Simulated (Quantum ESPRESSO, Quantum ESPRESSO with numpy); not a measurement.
# GaP: band edges against volume, part 2 of 2

How do the gap and the masses of GaP follow its volume? The cell was relaxed beforehand at this level; its volume lies 3.1 % over that of the starting entry.

Quantum ESPRESSO 7.5; DFT PBE, scalar-relativistic, plane waves, PseudoDojo norm-conserving pseudopotentials, table sr-pbe-0.4.1-standard.

So far, gap (eV): step 4 (band edges, V/V0 = 1) 1.57; step 6 (cell volume -2.0 %) 1.61; step 8 (cell volume +2.0 %) 1.41; step 10 (cell volume -4.0 %) 1.58; step 12 (cell volume +4.0 %) 1.25.

**14. Band edges, V/V0 = 0.94**

File bands.in:

```
 &control
  verbosity = 'high'
    calculation='bands',
    prefix='x',
    outdir='./tmp',
    pseudo_dir='./pseudo',
 /
 &system
  nbnd = 17
    ibrav=0,
    nat=2,
    ntyp=2,
    ecutwfc=80.0,
    occupations='smearing',
    smearing='gaussian',
    degauss=0.001,
 /
 &electrons
  diago_full_acc = .true.
  diago_thr_init = 1.0d-9
    conv_thr=1.0d-10,
    mixing_beta=0.7,
    electron_maxstep=100,
 /
ATOMIC_SPECIES
 Ga     69.7230  Ga.upf
 P      30.9738  P.upf
CELL_PARAMETERS angstrom
     0.000000000    2.697133828    2.697133828
     2.697133828    0.000000000    2.697133828
     2.697133828    2.697133828    0.000000000
ATOMIC_POSITIONS crystal
 Ga     0.000000000   0.000000000   0.000000000
 P      0.750000000   0.750000000   0.750000000
K_POINTS crystal
 212
   0.000000000  0.000000000  0.000000000 1
   0.000000000  0.003434097  0.003434097 1
   0.003434097  0.000000000  0.003434097 1
   0.003434097  0.003434097  0.000000000 1
   0.002428274  0.002428274  0.004856547 1
  -0.002428274  0.002428274  0.000000000 1
   0.002428274  0.004856547  0.002428274 1
  -0.002428274  0.000000000  0.002428274 1
      [... 204 more points cut here ...]
```

Launch:

```
> OMP_NUM_THREADS=1 mpirun -n 4 pw.x -nk 4 -in bands.in > bands.out
```

The job ended after 31 s (4 MPI ranks of Arm Neoverse V2, shared host; peak memory 0.21 GiB).

Principal masses from central differences at 0.008 and 0.03 1/Å; none where several bands meet, where no mass tensor could be fitted or where the gap at the point is too small for a parabola; 0.04 and 0.08 1/Å away from Γ, extrapolated to zero step, since the plane-wave count jumps with k. Band extrema:

```
      band     point  k1      k2      k3  valleys in the zone  degeneracy  E - E_VBM (eV)  direct gap there (eV)  m1 (m_e)  m2 (m_e)  m3 (m_e)  DOS mass of one valley (m_e)  conductivity mass (m_e)  non-parabolicity (1/eV)
conduction         Γ   0       0       0                    1           1           2.077                  2.077     0.125     0.125     0.125                         0.125                    0.125                        -
conduction         L   0     0.5       0                    4           1           1.766                  2.929     0.138     0.138      1.82                         0.325                    0.199                        -
conduction  Γ-X 0.86   0  0.4285  0.4285                    6           1           1.538                   4.24     0.227     0.227       1.1                         0.384                    0.308                        -
   valence         Γ   0       0       0                    1           3               0                  2.077         -         -         -                             -                        -                        -
```

The gap is 1.538 eV, -28 meV against the first member of the series.

**15. Cell, V/V0 = 1.06**

The cell differs from the one that the last finished run ended in (a 3.814 → 3.970 Å, b 3.814 → 3.970 Å, c 3.814 → 3.970 Å).

File scf.in:

```
 &control
    calculation='scf',
    prefix='x',
    outdir='./tmp',
    pseudo_dir='./pseudo',
    tprnfor=.true.,
    tstress=.true.,
 /
 &system
    ibrav=0,
    nat=2,
    ntyp=2,
    ecutwfc=80.0,
    occupations='smearing',
    smearing='gaussian',
    degauss=0.001,
 /
 &electrons
    conv_thr=1.0d-10,
    mixing_beta=0.7,
    electron_maxstep=100,
 /
ATOMIC_SPECIES
 Ga     69.7230  Ga.upf
 P      30.9738  P.upf
CELL_PARAMETERS angstrom
     0.000000000    2.807340989    2.807340989
     2.807340989    0.000000000    2.807340989
     2.807340989    2.807340989    0.000000000
ATOMIC_POSITIONS crystal
 Ga     0.000000000   0.000000000   0.000000000
 P      0.750000000   0.750000000   0.750000000
K_POINTS automatic
 8 8 8 0 0 0
```

Launch:

```
> OMP_NUM_THREADS=1 mpirun -n 4 pw.x -nk 4 -in scf.in > scf.out
```

Run time: 7.1 s. Hardware: 4 MPI ranks; peak memory 0.21 GiB.

The pressure is -3.88 GPa.

The run ends at a pressure of -3.88 GPa.

**16. Band edges, V/V0 = 1.06**

File bands.in:

```
 &control
  verbosity = 'high'
    calculation='bands',
    prefix='x',
    outdir='./tmp',
    pseudo_dir='./pseudo',
 /
 &system
  nbnd = 17
    ibrav=0,
    nat=2,
    ntyp=2,
    ecutwfc=80.0,
    occupations='smearing',
    smearing='gaussian',
    degauss=0.001,
 /
 &electrons
  diago_full_acc = .true.
  diago_thr_init = 1.0d-9
    conv_thr=1.0d-10,
    mixing_beta=0.7,
    electron_maxstep=100,
 /
ATOMIC_SPECIES
 Ga     69.7230  Ga.upf
 P      30.9738  P.upf
CELL_PARAMETERS angstrom
     0.000000000    2.807340989    2.807340989
     2.807340989    0.000000000    2.807340989
     2.807340989    2.807340989    0.000000000
ATOMIC_POSITIONS crystal
 Ga     0.000000000   0.000000000   0.000000000
 P      0.750000000   0.750000000   0.750000000
K_POINTS crystal
 212
   0.000000000  0.000000000  0.000000000 1
   0.000000000  0.003574418  0.003574418 1
   0.003574418  0.000000000  0.003574418 1
   0.003574418  0.003574418  0.000000000 1
   0.002527495  0.002527495  0.005054990 1
  -0.002527495  0.002527495  0.000000000 1
   0.002527495  0.005054990  0.002527495 1
  -0.002527495  0.000000000  0.002527495 1
      [... 204 more points cut here ...]
```

Launch:

```
> OMP_NUM_THREADS=1 mpirun -n 4 pw.x -nk 4 -in bands.in > bands.out
```

Run time: 35 s. Hardware: 4 MPI ranks; peak memory 0.21 GiB.

Principal masses from central differences at 0.008 and 0.03 1/Å; none where several bands meet, where no mass tensor could be fitted or where the gap at the point is too small for a parabola; 0.04 and 0.08 1/Å away from Γ, extrapolated to zero step, since the plane-wave count jumps with k. Band extrema:

```
      band     point  k1      k2      k3  valleys in the zone  degeneracy  E - E_VBM (eV)  direct gap there (eV)  m1 (m_e)  m2 (m_e)  m3 (m_e)  DOS mass of one valley (m_e)  conductivity mass (m_e)  non-parabolicity (1/eV)
conduction         Γ   0       0       0                    1           1           1.099                  1.099    0.0739    0.0739    0.0739                        0.0739                   0.0739                        1
conduction         L   0     0.5       0                    4           1           1.403                  2.397      0.13      0.13      1.79                         0.311                    0.188                        -
conduction  Γ-X 0.84   0  0.4206  0.4206                    6           1           1.723                  4.014     0.238     0.238      0.97                         0.381                    0.318                        -
   valence         Γ   0       0       0                    1           3               0                  1.099         -         -         -                             -                        -                        -
```

The gap is 1.099 eV, -467 meV against the first member of the series.

**17. Cell, V/V0 = 0.91**

The cell differs from the one that the last finished run ended in (a 3.970 → 3.773 Å, b 3.970 → 3.773 Å, c 3.970 → 3.773 Å).

Edit scf.in of step 15 so:

```diff
@@ -26,5 +26,5 @@
 CELL_PARAMETERS angstrom
-     0.000000000    2.807340989    2.807340989
-     2.807340989    0.000000000    2.807340989
-     2.807340989    2.807340989    0.000000000
+     0.000000000    2.668130141    2.668130141
+     2.668130141    0.000000000    2.668130141
+     2.668130141    2.668130141    0.000000000
 ATOMIC_POSITIONS crystal
```

Launch:

```
> OMP_NUM_THREADS=1 mpirun -n 4 pw.x -nk 4 -in scf.in > scf.out
```

Run time: 6.2 s. Hardware: 4 MPI ranks; peak memory 0.21 GiB; 24 s of CPU time.

The pressure is 9.01 GPa.

The run ends at a pressure of 9.01 GPa.

**18. Band edges, V/V0 = 0.91**

File bands.in:

```
 &control
  verbosity = 'high'
    calculation='bands',
    prefix='x',
    outdir='./tmp',
    pseudo_dir='./pseudo',
 /
 &system
  nbnd = 17
    ibrav=0,
    nat=2,
    ntyp=2,
    ecutwfc=80.0,
    occupations='smearing',
    smearing='gaussian',
    degauss=0.001,
 /
 &electrons
  diago_full_acc = .true.
  diago_thr_init = 1.0d-9
    conv_thr=1.0d-10,
    mixing_beta=0.7,
    electron_maxstep=100,
 /
ATOMIC_SPECIES
 Ga     69.7230  Ga.upf
 P      30.9738  P.upf
CELL_PARAMETERS angstrom
     0.000000000    2.668130141    2.668130141
     2.668130141    0.000000000    2.668130141
     2.668130141    2.668130141    0.000000000
ATOMIC_POSITIONS crystal
 Ga     0.000000000   0.000000000   0.000000000
 P      0.750000000   0.750000000   0.750000000
K_POINTS crystal
 212
   0.000000000  0.000000000  0.000000000 1
   0.000000000  0.003397169  0.003397169 1
   0.003397169  0.000000000  0.003397169 1
   0.003397169  0.003397169  0.000000000 1
   0.002402161  0.002402161  0.004804322 1
  -0.002402161  0.002402161  0.000000000 1
   0.002402161  0.004804322  0.002402161 1
  -0.002402161  0.000000000  0.002402161 1
      [... 204 more points cut here ...]
```

Launch:

```
> OMP_NUM_THREADS=1 mpirun -n 4 pw.x -nk 4 -in bands.in > bands.out
```

Run time: 31 s. Hardware: 4 MPI ranks; peak memory 0.21 GiB.

Principal masses from central differences at 0.008 and 0.03 1/Å; none where several bands meet, where no mass tensor could be fitted or where the gap at the point is too small for a parabola; 0.04 and 0.08 1/Å away from Γ, extrapolated to zero step, since the plane-wave count jumps with k. Band extrema:

```
      band     point  k1      k2      k3  valleys in the zone  degeneracy  E - E_VBM (eV)  direct gap there (eV)  m1 (m_e)  m2 (m_e)  m3 (m_e)  DOS mass of one valley (m_e)  conductivity mass (m_e)  non-parabolicity (1/eV)
conduction         Γ   0       0       0                    1           1            2.35                   2.35     0.138     0.138     0.138                         0.138                    0.138                        -
conduction         L   0     0.5       0                    4           1           1.865                  3.078      0.14      0.14      1.84                          0.33                    0.202                        -
conduction  Γ-X 0.86   0  0.4315  0.4315                    6           1           1.474                    4.3     0.224     0.224      1.17                         0.389                    0.307                        -
   valence         Γ   0       0       0                    1           3               0                   2.35         -         -         -                             -                        -                        -
```

The gap is 1.474 eV, -92 meV against the first member of the series.

**19. Cell, V/V0 = 0.88**

The cell differs from the one that the last finished run ended in (a 3.773 → 3.731 Å, b 3.773 → 3.731 Å, c 3.773 → 3.731 Å).

Edit scf.in of step 17 so:

```diff
@@ -26,5 +26,5 @@
 CELL_PARAMETERS angstrom
-     0.000000000    2.668130141    2.668130141
-     2.668130141    0.000000000    2.668130141
-     2.668130141    2.668130141    0.000000000
+     0.000000000    2.638481797    2.638481797
+     2.638481797    0.000000000    2.638481797
+     2.638481797    2.638481797    0.000000000
 ATOMIC_POSITIONS crystal
```

Launch:

```
> OMP_NUM_THREADS=1 mpirun -n 4 pw.x -nk 4 -in scf.in > scf.out
```

It took 6 s on 4 MPI ranks; peak memory 0.21 GiB.

The pressure is 13.13 GPa.

The run ends at a pressure of 13.13 GPa.

**20. Band edges, V/V0 = 0.88**

File bands.in:

```
 &control
  verbosity = 'high'
    calculation='bands',
    prefix='x',
    outdir='./tmp',
    pseudo_dir='./pseudo',
 /
 &system
  nbnd = 17
    ibrav=0,
    nat=2,
    ntyp=2,
    ecutwfc=80.0,
    occupations='smearing',
    smearing='gaussian',
    degauss=0.001,
 /
 &electrons
  diago_full_acc = .true.
  diago_thr_init = 1.0d-9
    conv_thr=1.0d-10,
    mixing_beta=0.7,
    electron_maxstep=100,
 /
ATOMIC_SPECIES
 Ga     69.7230  Ga.upf
 P      30.9738  P.upf
CELL_PARAMETERS angstrom
     0.000000000    2.638481797    2.638481797
     2.638481797    0.000000000    2.638481797
     2.638481797    2.638481797    0.000000000
ATOMIC_POSITIONS crystal
 Ga     0.000000000   0.000000000   0.000000000
 P      0.750000000   0.750000000   0.750000000
K_POINTS crystal
 212
   0.000000000  0.000000000  0.000000000 1
   0.000000000  0.003359419  0.003359419 1
   0.003359419  0.000000000  0.003359419 1
   0.003359419  0.003359419  0.000000000 1
   0.002375468  0.002375468  0.004750936 1
  -0.002375468  0.002375468  0.000000000 1
   0.002375468  0.004750936  0.002375468 1
  -0.002375468  0.000000000  0.002375468 1
      [... 204 more points cut here ...]
```

Launch:

```
> OMP_NUM_THREADS=1 mpirun -n 4 pw.x -nk 4 -in bands.in > bands.out
```

Run time: 32 s. Hardware: 4 MPI ranks; peak memory 0.21 GiB.

Principal masses from central differences at 0.008 and 0.03 1/Å; none where several bands meet, where no mass tensor could be fitted or where the gap at the point is too small for a parabola; 0.04 and 0.08 1/Å away from Γ, extrapolated to zero step, since the plane-wave count jumps with k. Band extrema:

```
      band     point  k1      k2      k3  valleys in the zone  degeneracy  E - E_VBM (eV)  direct gap there (eV)  m1 (m_e)  m2 (m_e)  m3 (m_e)  DOS mass of one valley (m_e)  conductivity mass (m_e)  non-parabolicity (1/eV)
conduction         Γ   0       0       0                    1           1           2.636                  2.636     0.152     0.152     0.152                         0.152                    0.152                        -
conduction         L   0     0.5       0                    4           1           1.967                  3.234     0.142     0.142      1.88                         0.336                    0.205                        -
conduction  Γ-X 0.87   0  0.4349  0.4349                    6           1           1.402                  4.362     0.222     0.222      1.26                         0.396                    0.306                        -
   valence         Γ   0       0       0                    1           3               0                  2.636         -         -         -                             -                        -                        -
```

The gap is 1.402 eV, -164 meV against the first member of the series.

**21. The series**

This step: DFT PBE, scalar-relativistic, plane waves, PseudoDojo norm-conserving pseudopotentials, table sr-pbe-0.4.1-standard (Quantum ESPRESSO with numpy post-processing).

Volume imposed; symmetry fixes shape and sites; hole masses are thermal values and scatter by a few per cent. Series, by row:

```
V/V0  strain of the first free axis  strain of the second free axis  pressure (GPa)  volume (Å³/atom)  gap (eV)  VBM       CBM  electron conductivity mass (m_e)  hole conductivity mass (m_e)
0.88                              -                               -           13.13             18.37     1.402    Γ  Γ-X 0.87                             0.306                         0.413
0.91                              -                               -            9.01             18.99     1.474    Γ  Γ-X 0.86                             0.307                         0.426
0.94                              -                               -            5.51             19.62     1.538    Γ  Γ-X 0.86                             0.308                         0.441
0.96                              -                               -            3.49             20.04     1.576    Γ  Γ-X 0.85                             0.309                          0.45
0.98                              -                               -            1.67             20.45     1.611    Γ  Γ-X 0.85                             0.311                          0.46
   1                              -                               -            0.04             20.87     1.566    Γ         Γ                            0.0997                         0.468
1.02                              -                               -           -1.41             21.29     1.406    Γ         Γ                            0.0911                         0.478
1.04                              -                               -           -2.72             21.71      1.25    Γ         Γ                            0.0825                          0.52
1.06                              -                               -           -3.88             22.12     1.099    Γ         Γ                            0.0739                         0.531
```

**22. What came out**

- V/V0 = 0.88: gap 1.402 eV, electron conductivity mass 0.306 mₑ, pressure 13.1 GPa
- V/V0 = 0.91: gap 1.474 eV, electron conductivity mass 0.307 mₑ, pressure 9.0 GPa
- V/V0 = 0.94: gap 1.538 eV, electron conductivity mass 0.308 mₑ, pressure 5.5 GPa
- V/V0 = 0.96: gap 1.576 eV, electron conductivity mass 0.309 mₑ, pressure 3.5 GPa
- V/V0 = 0.98: gap 1.611 eV, electron conductivity mass 0.311 mₑ, pressure 1.7 GPa
- V/V0 = 1: gap 1.566 eV, electron conductivity mass 0.0997 mₑ, pressure 0.0 GPa
- V/V0 = 1.02: gap 1.406 eV, electron conductivity mass 0.0911 mₑ, pressure -1.4 GPa
- V/V0 = 1.04: gap 1.250 eV, electron conductivity mass 0.0825 mₑ, pressure -2.7 GPa
- V/V0 = 1.06: gap 1.099 eV, electron conductivity mass 0.0739 mₑ, pressure -3.9 GPa

A parabola through the 4 volumes nearest rest with the conduction minimum at Γ gives dE_g/dlnV = -8.14 eV at V/V0 = 1, and the pressures give a bulk modulus of 77 GPa there, so the gap moves by 106 meV/GPa. The structure type is kept, and no dislocations or phase changes relieve the strain. Masses in the series are curvatures where the edge is a single band and thermal averages where it is degenerate or crowded, so they are not all alike in kind. Semilocal functionals usually give gaps that are too small, and light masses that are too light along with them. Spin–orbit coupling is left out, which can shift and split bands of the heavier elements.

[Launcher and loader lines and one remark on files are left out of these logs.]

[Logs are printed without paths, hosts, clocks, repeated set-up lines and the standing remarks that a program may print on its own settings, such as how far it seeks lower states.]

[Hosts, paths, dates, database ids (printed as entryN), source tags and the programs' standing remarks are cut or masked in the printed files.]
